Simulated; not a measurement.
# Bands by layer and vacuum level of monolayer HfTe3, part 2 of 2

How far below the vacuum do the levels of monolayer HfTe3 lie, and where along the normal do they sit? Spin–orbit coupling is left out of the bands unless a step names it.

DFT, PBEsol, plane-wave PAW, default files, scalar-relativistic.

So far, work function, upper face (eV): step 3 (relaxation) 5.02.

## (4) Bands by layer (continued)

A(k,E), total over k along the path and E. Zero: Fermi level.

Values in eV⁻¹, 12 rows by 16 columns, each cell a mean:
```
2.2 2.8 4.3 4.0 4.7 4.9 4.8 4.5 4.4 3.7 2.9 2.9 2.9 2.3 2.2 2.2
2.1 2.3 2.3 2.4 2.6 3.0 3.2 3.2 3.4 4.2 3.3 3.3 3.3 3.8 3.6 2.2
2.2 3.0 1.5 1.4 1.3 0.9 0.2 0.2 0.2 0.6 1.1 0.2 0.3 0.3 0.8 2.1
3.7 2.5 2.9 3.1 1.9 0.5 0.2 0.2 0.2 0.2 1.2 1.6 1.9 2.0 2.2 3.2
2.7 3.9 4.6 4.5 4.9 4.1 2.9 2.0 1.9 1.5 1.7 2.6 2.7 3.2 3.6 3.0
6.1 3.9 2.5 2.5 1.8 3.0 3.5 3.9 4.1 4.7 5.2 6.3 5.7 4.7 5.3 6.4
3.1 2.7 2.5 2.4 3.3 2.8 3.1 3.9 4.1 3.8 3.5 2.1 2.5 4.0 4.0 3.5
1.4 2.1 1.3 0.9 1.1 2.5 2.9 2.2 1.4 2.0 3.1 3.7 3.8 2.8 1.7 0.9
1.8 2.1 1.9 1.9 2.0 1.9 2.3 2.7 3.8 3.8 1.5 0.7 1.5 2.0 1.9 1.9
0.1 0.4 1.7 2.0 2.0 2.0 2.0 1.9 1.3 0.9 1.7 1.8 0.8 0.1 0.1 0.1
0.0 0.1 0.1 0.2 0.2 0.1 0.1 0.1 0.1 0.1 0.1 0.1 0.1 0.1 0.0 0.0
0.0 0.0 0.0 0.0 0.0 0.0 0.0 0.0 0.0 0.0 0.0 0.0 0.0 0.0 0.0 0.0
```
Columns: k along the path (Å⁻¹) from 0 to 2.63; rows upwards: E (eV) from -7.7 to 3.39.

A(k,E), top over k along the path and E. Zero: Fermi level.

Values in eV⁻¹, 12 rows by 16 columns, each cell a mean:
```
0.92 1.12 1.66 1.51 1.77 1.89 1.94 1.90 1.88 1.46 1.10 1.05 1.08 0.89 0.87 0.90
0.77 0.89 0.86 0.87 0.96 1.16 1.26 1.28 1.36 1.69 1.13 1.11 1.11 1.34 1.24 0.78
0.74 1.12 0.53 0.48 0.47 0.33 0.10 0.08 0.08 0.26 0.48 0.08 0.09 0.11 0.30 0.70
1.35 0.81 0.89 0.89 0.56 0.18 0.08 0.06 0.06 0.07 0.55 0.70 0.78 0.82 0.89 1.18
1.09 1.54 1.87 1.89 1.91 1.48 1.09 0.81 0.78 0.59 0.63 1.11 1.06 1.14 1.24 1.11
2.39 1.40 0.84 0.82 0.59 1.09 1.23 1.28 1.35 1.52 1.84 2.38 2.19 1.95 2.29 2.66
1.15 0.98 0.93 0.89 1.21 0.94 1.05 1.33 1.39 1.49 1.50 0.88 1.10 1.76 1.58 1.23
0.48 0.78 0.48 0.40 0.44 0.92 0.79 0.54 0.39 0.83 1.27 1.48 1.48 0.91 0.51 0.29
0.63 0.82 0.64 0.49 0.50 0.53 0.89 1.11 1.48 1.34 0.52 0.23 0.40 0.56 0.62 0.66
0.04 0.13 0.73 0.91 0.93 0.92 0.90 0.88 0.57 0.28 0.44 0.44 0.20 0.04 0.04 0.04
0.02 0.02 0.04 0.10 0.08 0.05 0.05 0.04 0.04 0.03 0.03 0.03 0.02 0.02 0.02 0.02
0.01 0.01 0.02 0.02 0.02 0.02 0.02 0.02 0.02 0.01 0.01 0.01 0.01 0.01 0.01 0.01
```
Columns: k along the path (Å⁻¹) from 0 to 2.63; rows upwards: E (eV) from -7.7 to 3.39.

A(k,E), middle over k along the path and E. Zero: Fermi level.

Ten even steps from '0' (0.01 eV⁻¹) to '9' (2.69 eV⁻¹), each cell a mean:
```
112333333554422233332233210011
000223345322222222223332122210
222123322233323333346655565322
211210011111000001100001112422
422212210100000000000000000024
022223321000000000000000000000
433345562100000000000001122223
333331125430000000000111124554
111232223435322211112112443221
433321111343431137996565433234
554334442123357874224543322234
233333335455554333322111122332
312100001111125642210000112444
121200000112551100012234554210
011121000246445553222221111100
211113444421111123200001443333
001222111100111223444455100000
000000000000000000012210000000
000000000000000000000000000000
000000000000000000000000000000
000000000000000000000000000000
000000000000000000000000000000
```
Columns: k along the path (Å⁻¹) from 0 to 2.63; rows upwards: E (eV) from -7.7 to 3.39.

Peaks of A(k,E) at the labelled points: for each region the eleven nearest the zero at most, each over 6 % of that point's highest, and the highest may be left out; weight and spread sum the levels within three half widths or 0.3 eV, so near peaks share levels. Peaks of the spectral function, the first 40 of 125 rows:

| point | weight on | E (eV) | A (1/eV) | weight near the peak | rms spread of levels (eV) |
| --- | --- | --- | --- | --- | --- |
| X | total | -4.34 | 6.452 | 2 | 0.001 |
| X | total | -3 | 6.649 | 2 | 0.001 |
| X | total | -2.12 | 12.41 | 4 | 0.025 |
| X | total | -1.42 | 12.91 | 6 | 0.099 |
| X | total | -0.16 | 7.409 | 4 | 0.131 |
| X | total | 0.1 | 7.395 | 4 | 0.131 |
| X | total | 1.14 | 6.64 | 2 | 0 |
| X | total | 1.92 | 6.591 | 2 | 0.002 |
| X | total | 3.04 | 6.583 | 2 | 0 |
| X | top | -4.34 | 2.259 | 0.7 | 0.001 |
| X | top | -3 | 2.103 | 0.626 | 0.001 |
| X | top | -2.12 | 4.735 | 1.516 | 0.025 |
| X | top | -1.42 | 5.576 | 2.554 | 0.097 |
| X | top | -0.16 | 2.329 | 1.425 | 0.129 |
| X | top | 0.1 | 2.957 | 1.425 | 0.129 |
| X | top | 1.14 | 2.121 | 0.634 | 0 |
| X | top | 1.92 | 2.361 | 0.716 | 0.002 |
| X | top | 3.04 | 2.811 | 0.86 | 0 |
| X | middle | -4.34 | 1.928 | 0.598 | 0.001 |
| X | middle | -3 | 2.439 | 0.747 | 0.001 |
| X | middle | -2.1 | 3.045 | 0.966 | 0.021 |
| X | middle | -1.42 | 1.758 | 0.889 | 0.107 |
| X | middle | -1.24 | 1.645 | 0.889 | 0.107 |
| X | middle | -0.16 | 2.747 | 1.147 | 0.12 |
| X | middle | 0.1 | 1.477 | 1.147 | 0.12 |
| X | middle | 1.14 | 2.394 | 0.73 | 0 |
| X | middle | 1.92 | 1.86 | 0.565 | 0.002 |
| X | middle | 3.04 | 0.956 | 0.278 | 0 |
| Γ | total | -2.18 | 8.219 | 3 | 0.052 |
| Γ | total | -1.78 | 3.945 | 1 | 0 |
| Γ | total | -1.16 | 3.891 | 1 | 0 |
| Γ | total | -0.8 | 4.774 | 3 | 0.123 |
| Γ | total | -0.52 | 8.916 | 4 | 0.126 |
| Γ | total | 0.4 | 6.653 | 3 | 0.083 |
| Γ | total | 1.18 | 3.494 | 1 | 0 |
| Γ | total | 2.16 | 4.188 | 2 | 0.11 |
| Γ | total | 2.4 | 5.108 | 3 | 0.15 |
| Γ | total | 2.5 | 4.975 | 2 | 0.072 |
| Γ | total | 2.9 | 4.119 | 1 | 0 |
| Γ | top | -2.18 | 2.811 | 1.068 | 0.054 |

The DOS has structure finer than the step of the table below, so its rows give means over 1 eV, whole bins alone (the curve runs from -14.7 to 4.12 eV). Peaks (eV: height): total -12.4: 98.1; Hf 4f -12.4: 95.5; Te 5p -4.8: 5.48, -3.2: 6.37, -2.5: 6.67, -1.2: 8.04; Te 5s -11.9: 3.75, -11.1: 4.11, -10.4: 5.31, -9.6: 3.28; Hf 5d -1.2: 2.22, 2.0: 6.50, 3.7: 3.40.

* holds the states left over by the projection beside any projected weight of its own. Table of DOS by E, zero at the Fermi level; means over each step; 7 of 8 lines; values in states/eV/cell:

| E (eV) | total | Hf 4f | Te 5p | Te 5s | Hf 5d | Hf 6s | Hf 6p* |
| --- | --- | --- | --- | --- | --- | --- | --- |
| -14 | 0 | 0 | 0 | 0 | 0 | 0 | 0 |
| -13 | 3.58 | 3.11 | 0.0171 | 0.348 | 0.00321 | 0.0966 | 6.6e-4 |
| -12 | 28.1 | 24.8 | 0.242 | 2.59 | 0.106 | 0.293 | 0.0146 |
| -11 | 3.73 | 0.0241 | 0.267 | 3.08 | 0.255 | 0.0842 | 0.0200 |
| -10 | 3.70 | 0.0155 | 0.238 | 3.11 | 0.306 | 0.0229 | 0.0101 |
| -9 | 0.912 | 0.00253 | 0.0279 | 0.810 | 0.0693 | 5.1e-4 | 0.00212 |
| -8 | 0 | 0 | 0 | 0 | 0 | 0 | 0 |
| -7 | 0 | 0 | 0 | 0 | 0 | 0 | 0 |
| -6 | 0.134 | 0 | 0.114 | 0.00330 | 0.0124 | 0.00291 | 0.00123 |
| -5 | 4.00 | 9.1e-4 | 3.01 | 0.198 | 0.337 | 0.416 | 0.0355 |
| -4 | 4.22 | 6.1e-4 | 3.30 | 0.201 | 0.508 | 0.156 | 0.0590 |
| -3 | 6.14 | 0.00129 | 4.77 | 0.238 | 0.923 | 0.111 | 0.101 |
| -2 | 7.69 | 0.00187 | 5.72 | 0.128 | 1.62 | 0.0771 | 0.137 |
| -1 | 7.82 | 0.00253 | 5.78 | 0.174 | 1.69 | 0.0495 | 0.130 |
| 0 | 2.70 | 0.00108 | 2.12 | 0.0654 | 0.437 | 0.0198 | 0.0507 |
| 1 | 2.29 | 3.1e-4 | 1.24 | 0.0804 | 0.800 | 0.0549 | 0.104 |
| 2 | 6.21 | 4.0e-4 | 1.15 | 0.249 | 4.24 | 0.182 | 0.390 |
| 3 | 7.70 | 5.7e-4 | 2.59 | 0.215 | 3.81 | 0.390 | 0.687 |

Sums over each group's atoms; a table of it gives point samples, which can step over narrow peaks. Table of DOS of the group by E, zero at the Fermi level; 7 of 18 lines; values in states/eV:

| E (eV) | layer 2: Hf 4f | other layers: Hf 4f | layer 1: Te 5p | other layers: Te 5p | layer 3: Te 5p | middle: Te 5p | layer 1: Te 5s |
| --- | --- | --- | --- | --- | --- | --- | --- |
| -14 | 0 | 0 | 0 | 0 | 0 | 0 | 0 |
| -13 | 0.00407 | 0.00407 | 8.9e-4 | 8.9e-4 | 1.4e-4 | 1.4e-4 | 0.0278 |
| -12 | 1.39 | 1.39 | 0.111 | 0.111 | 0.0328 | 0.0328 | 1.56 |
| -11 | 0.0153 | 0.0153 | 0.119 | 0.119 | 0.0472 | 0.0472 | 0.624 |
| -10 | 0.00608 | 0.00608 | 0.0955 | 0.0955 | 0.00882 | 0.00882 | 0.882 |
| -9 | 6.4e-4 | 6.4e-4 | 0.00107 | 0.00107 | 4.7e-4 | 4.7e-4 | 0.195 |
| -8 | 0 | 0 | 0 | 0 | 0 | 0 | 0 |
| -7 | 0 | 0 | 0 | 0 | 0 | 0 | 0 |
| -6 | 0 | 0 | 0.0100 | 0.0100 | 0.00110 | 0.00110 | 2.6e-4 |
| -5 | 4.4e-4 | 4.4e-4 | 1.04 | 1.04 | 0.571 | 0.571 | 0.0812 |
| -4 | 4.0e-4 | 4.0e-4 | 1.12 | 1.12 | 1.34 | 1.34 | 0.0997 |
| -3 | 7.4e-4 | 7.4e-4 | 1.94 | 1.94 | 0.687 | 0.687 | 0.107 |
| -2 | 8.8e-4 | 8.8e-4 | 1.71 | 1.71 | 1.04 | 1.04 | 0.0725 |
| -1 | 0.00129 | 0.00129 | 2.23 | 2.23 | 0.927 | 0.927 | 0.0961 |
| 0 | 3.8e-4 | 3.8e-4 | 0.653 | 0.653 | 0.300 | 0.300 | 0.0241 |
| 1 | 2.2e-4 | 2.2e-4 | 0.865 | 0.865 | 0.0899 | 0.0899 | 0.0519 |
| 2 | 3.0e-4 | 3.0e-4 | 0.615 | 0.615 | 0.178 | 0.178 | 0.0518 |
| 3 | 3.4e-4 | 3.4e-4 | 0.970 | 0.970 | 0.387 | 0.387 | 0.0945 |

This run's widths, added to any smearing of the DOS itself: Gaussian 0.15 eV, Lorentzian 0.1 eV plus 0.05 an eV of depth. Intensity against binding energy, zero at the Fermi level; values in % of the maximum within 13 eV:

| binding energy (eV) | 21.2 eV | 100 eV | 150 eV | 1486.7 eV | 8047.8 eV |
| --- | --- | --- | --- | --- | --- |
| -1 | 1.31 | 0.119 | 0.0951 | 0.132 | 0.642 |
| 0 | 15.5 | 0.547 | 0.275 | 0.703 | 6.63 |
| 1 | 89.2 | 2.47 | 0.992 | 3.31 | 32.7 |
| 2 | 79.4 | 2.22 | 0.910 | 2.98 | 29.1 |
| 3 | 57.5 | 1.88 | 0.851 | 2.46 | 25.2 |
| 4 | 42.7 | 1.52 | 0.748 | 2.00 | 20.3 |
| 5 | 28.8 | 1.24 | 0.682 | 1.57 | 15.7 |
| 6 | 3.19 | 0.472 | 0.405 | 0.508 | 2.24 |
| 7 | 1.14 | 0.561 | 0.526 | 0.575 | 1.60 |
| 8 | 0.968 | 0.844 | 0.795 | 0.859 | 2.46 |
| 9 | 2.80 | 1.69 | 1.47 | 1.73 | 9.27 |
| 10 | 8.14 | 3.73 | 3.13 | 3.89 | 25.2 |
| 11 | 6.88 | 8.83 | 8.20 | 9.04 | 32.4 |
| 12 | - | 61.1 | 60.9 | 61.2 | 71.6 |
| 13 | - | 27.4 | 27.4 | 27.4 | 28.6 |
| 14 | - | 5.10 | 5.08 | 5.10 | 5.73 |

Maxima picked by a test of local sharpness, so broad peaks and shoulders can be missing; peaks within 0.45 eV of a curve's cut are left out. Valence peaks, by row:

| photon energy (eV) | binding energy (eV) | height (% of the maximum within 13 eV) | main shell | its share (%) |
| --- | --- | --- | --- | --- |
| 21.2 | 10.4 | 10.45 | Hf 5d | 78.43 |
| 21.2 | 4.75 | 36.76 | Te 5p | 67.71 |
| 21.2 | 3.95 | 43.43 | Te 5p | 61.03 |
| 21.2 | 3.1 | 59.86 | Te 5p | 57.54 |
| 21.2 | 2.2 | 84.07 | Hf 5d | 52 |
| 21.2 | 1.2 | 100 | Hf 5d | 52.34 |
| 100 | 12.35 | 100 | Hf 4f | 99.23 |
| 150 | 12.35 | 100 | Hf 4f | 99.63 |
| 1487 | 12.35 | 100 | Hf 4f | 99.15 |
| 8048 | 12.3 | 100 | Hf 4f | 83.38 |
| 8048 | 10.5 | 32.5 | Te 5s | 81.98 |
| 8048 | 4.75 | 19.91 | Te 5p | 72.38 |
| 8048 | 4 | 20.51 | Te 5p | 75.17 |
| 8048 | 3.1 | 26.54 | Te 5p | 74.82 |
| 8048 | 2.25 | 30.95 | Te 5p | 75.82 |
| 8048 | 1.2 | 36.85 | Te 5p | 74.42 |
| 8048 | 0.5 | 22.06 | Te 5p | 77.5 |

The planar mean, electrostatic potential oscillates, so the rows of the table below give means over windows of 0.5 Å about each position, cut where the curve ends. Its maxima inside the range that stand out by 2 % of the span (Å: eV): 7.68: 0.420, 8.84: -3.62, 10.29: -0.255, 11.45: -0.255, 12.90: -3.62, 14.06: 0.420. Its minima: 7.10: -2.44, 8.41: -4.74, 9.57: -5.06, 10.87: -2.88, 12.18: -5.06, 13.34: -4.74, 14.64: -2.44.

From the Fermi level. Table of planar mean, electrostatic potential by z; means over each step:

z (Å), planar mean, electrostatic potential (eV) and a bar from the least value:
```
      0.0       5.03 ##############################
      0.5       5.03 ##############################
      1.0       5.03 ##############################
      1.5       5.03 ##############################
      2.0       5.03 ##############################
      2.5       5.03 ##############################
      3.0       5.03 ##############################
      3.5       5.03 ##############################
      4.0       5.02 ##############################
      4.5       5.02 ##############################
      5.0       4.99 ##############################
      5.5       4.88 ##############################
      6.0       4.40 ############################
      6.5       2.35 ######################
      7.0      -1.64 #########
      7.5      -0.35 #############
      8.0      -2.23 ########
      8.5      -4.32 #
      9.0      -3.82 ###
      9.5      -4.70 
     10.0      -2.44 #######
     10.5      -1.15 ###########
     11.0      -2.18 ########
     11.5      -0.95 ############
     12.0      -4.25 #
     12.5      -4.24 #
     13.0      -3.89 ##
     13.5      -3.99 ##
     14.0      -0.40 #############
     14.5      -1.55 ##########
     15.0       0.22 ###############
     15.5       3.76 ##########################
     16.0       4.72 #############################
     16.5       4.96 ##############################
     17.0       5.01 ##############################
     17.5       5.02 ##############################
     18.0       5.02 ##############################
     18.5       5.03 ##############################
     19.0       5.03 ##############################
     19.5       5.03 ##############################
     20.0       5.03 ##############################
     20.5       5.03 ##############################
     21.0       5.03 ##############################
     21.5       5.03 ##############################
```

Shapes are the site's partial DOS without matrix elements, which overweights lines from ligand s bands. Intensity, Hf L-beta5 against emission energy less the core level's binding energy, zero at the Fermi level; read off at these points:

emission energy less the core level's binding energy (eV), intensity, Hf L-beta5 (% of the unpolarised maximum) and a bar:
```
   -14.50        9.5 
   -14.00       10.8 
   -13.50       12.4 #
   -13.00       14.2 ##
   -12.50       16.3 ##
   -12.00       18.4 ###
   -11.50       20.5 ####
   -11.00       22.3 ####
   -10.50       23.7 #####
   -10.00       24.6 #####
    -9.50       25.2 #####
    -9.00       25.6 #####
    -8.50       26.3 ######
    -8.00       27.6 ######
    -7.50       29.7 #######
    -7.00       32.8 ########
    -6.50       37.1 #########
    -6.00       42.7 ###########
    -5.50       49.4 #############
    -5.00       57.3 ################
    -4.50       65.8 ###################
    -4.00       74.8 ######################
    -3.50       83.5 #########################
    -3.00       91.4 ###########################
    -2.50       97.2 #############################
    -2.00       99.9 ##############################
    -1.88      100.0 ##############################
    -1.50       98.6 ##############################
    -1.00       93.0 ############################
    -0.50       83.9 #########################
     0.00       72.8 #####################
     0.50       61.4 #################
     1.00       51.0 ##############
```

Table of broadened DOS, unweighted empty DOS by E, zero at the Fermi level; read off at these points:

E (eV), broadened DOS, unweighted empty DOS (states/eV/cell) and a bar:
```
    -0.93       0.00 
    -0.72       0.00 
    -0.53       0.02 
    -0.33       0.15 #
    -0.12       0.57 ##
    -0.03       0.85 ###
     0.07       1.06 ####
     0.38       1.10 ####
     0.57       1.37 #####
     0.78       2.11 ########
     0.97       2.62 ##########
     1.18       2.61 ##########
     1.38       2.44 #########
     1.57       2.81 ##########
     1.77       4.49 ################
     1.98       6.83 #########################
     2.17       8.05 #############################
     2.48       8.00 #############################
     2.67       8.09 #############################
     2.88       8.23 ##############################
     3.08       7.96 #############################
     3.27       7.21 ##########################
     3.48       6.64 ########################
```

Recipe: projected DOS times atomic cross section and asymmetry factor (unpolarised light, 45° from the beam), occupied states only, Fermi edge at 300 K, a Lorentzian width of 0.1 eV growing by 0.05 eV per eV of binding energy, and a resolution of 0.15 eV. Each atom is damped by exp[−depth/(λ cos θ)], θ = 0° from the normal, λ from the universal curve. Curves are cut 10 eV under the photon energy, above any shell that the free atom's threshold puts out of reach, or at the lower edge of the window: 11.2 eV at 21.2 eV, 14.7 eV at 100 eV, 14.7 eV at 150 eV, 14.7 eV at 1486.7 eV and 14.7 eV at 8047.8 eV. A star in tables and legends marks shells that hold the states left over by the projection (0.6 % of the filled ones), a stand-in for orbitals that the files don't project on. Matrix elements of the solid and inelastic losses aren't modelled, nor non-dipole terms, which matter above 3 keV.

Share of each shell in the spectrum's area (%), by photon energy:

```
shell  21.2 eV  100 eV  150 eV  1486.7 eV  8047.8 eV
Te 5s      0.4     3.2     1.7        3.4       28.7
Te 5p     51.2     4.7     2.3        6.1       31.0
Hf 5d     48.2     1.8     0.3        2.5        6.9
Hf 4f      0.0    90.2    95.7       87.7       32.1
```

Regions along c: top from 12.0 to 18.1 Å, middle from 9.7 to 12.0 Å.

States with weight above 0.08 nearest the zero at X of the zone, within the window kept, -5.7 to 3.4 eV (levels that the program groups as degenerate share a row):

```csv
E (eV),"weight, total","weight, top","weight, middle"
-1.39,1.00,0.45,0.10
-1.39,1.00,0.45,0.09
-1.23,1.00,0.40,0.19
-1.22,1.00,0.40,0.19
-0.16,1.00,0.30,0.40
-0.16,1.00,0.30,0.40
0.10,1.00,0.41,0.17
0.11,1.00,0.41,0.17
1.14,1.00,0.32,0.36
1.14,1.00,0.32,0.37
```

States with weight above 0.08 nearest the zero at Γ of the zone, within the window kept, -5.7 to 3.4 eV (levels that the program groups as degenerate share a row):

```
E (eV)  weight, total  weight, top  weight, middle
 -1.78           1.00         0.27            0.46
 -1.17           1.00         0.41            0.18
 -0.81           1.00         0.33            0.33
 -0.58           1.00         0.47            0.07
 -0.52           1.00         0.47            0.07
 -0.48           1.00         0.48            0.04
  0.27           1.00         0.25            0.51
  0.39           1.00         0.17            0.67
  0.47           1.00         0.36            0.27
  1.19           1.00         0.35            0.30
```

States with weight above 0.08 nearest the zero at Y of the zone, within the window kept, -5.7 to 3.4 eV (levels that the program groups as degenerate share a row):

| E (eV) | weight, total | weight, top | weight, middle |
| --- | --- | --- | --- |
| -3.95 | 2.00 | 0.51 | 0.98 |
| -2.83 | 2.00 | 0.38 | 1.25 |
| -2.35 | 2.00 | 0.91 | 0.17 |
| -1.99 | 2.00 | 0.81 | 0.38 |
| -1.87 | 2.00 | 0.49 | 1.02 |
| -0.96 | 2.00 | 0.82 | 0.37 |
| 2.09 | 2.00 | 0.77 | 0.47 |
| 2.42 | 2.00 | 0.85 | 0.29 |
| 2.92 | 2.00 | 0.81 | 0.38 |
| 3.32 | 2.00 | 0.90 | 0.21 |

States with weight above 0.08 nearest the zero at S of the zone, within the window kept, -5.7 to 3.4 eV (levels that the program groups as degenerate share a row):

```
E (eV)  weight, total  weight, top  weight, middle
 -3.58           2.00         0.78            0.44
 -2.22           2.00         0.88            0.24
 -1.77           2.00         0.84            0.32
 -1.77           2.00         0.84            0.32
 -1.58           2.00         0.52            0.96
 -1.03           2.00         0.86            0.29
 -0.23           2.00         0.89            0.23
  2.22           2.00         0.55            0.89
  2.42           2.00         0.78            0.44
  2.97           2.00         0.74            0.52
```

The largest force component on a free atom is 0.104 eV/Å. The relaxation held a dispersion term that this run leaves out, so the two needn't agree; the term doesn't enter the levels. At the Fermi level the DOS is 2.45 states/eV a cell, and on the broadened curves Te 5p holds 82 % of the total there.

## (5) What came out

* work function: 5.03 eV

What this shows: The Fermi level of monolayer HfTe3 lies 5.03 eV below the vacuum. At 21.2 eV the valence spectrum has its highest listed peaks within 10.8 eV at 1.2 eV (Hf 5d), 2.2 eV (Hf 5d), 3.1 eV (Te 5p), 4.0 eV (Te 5p) and 4.8 eV (Te 5p). At 1486.7 eV the valence spectrum has its highest listed peak within 13 eV at 12.3 eV (Hf 4f). The shell named is the one with most of the intensity, cross sections included, not always the one with most states there. In the main run, from 1486.7 eV towards hard X-rays the Te 5s share grows by 25 points, as its cross section falls more slowly with photon energy than those of the shells it gains on. The structure comes from a computed Materials Project entry, not from a measurement. The in-plane lattice is the parent's, not this functional's own. Semilocal functionals put filled localised shells such as Hf 4f too near the top of the filled states. Small or evenly spaced maxima in the DOS and spectra can be ripples of the k-mesh. Spin–orbit coupling is left out, which matters for the heavy atoms here.

Run times and hardware (HfTe3, 8 atoms, cutoff 420 eV), all on 4 threads of Arm Neoverse V1, shared host:

| run | level | k-mesh | wall time |
| --- | --- | --- | --- |
| SCF | PBEsol | 4×6×4 | 11 s |
| relaxation of atoms | PBEsol+D3(BJ) | 6×8×1 | 68 s |
| SCF, states at listed k-points and DOS | PBEsol | 6×10×1 | 55 s |

[Logs are printed without paths, hosts, clocks, repeated set-up lines and the standing remarks that a program may print on its own settings, such as how far it seeks lower states.]

[Hosts, paths, dates, database ids (printed as entryN), source tags and the programs' standing remarks are cut or masked in the printed files.]

[Maps of the electrostatic potential energy from the program leave out the sawtooth potential of an applied field or a dipole correction, so their vacuum need not be flat; work functions include it.]
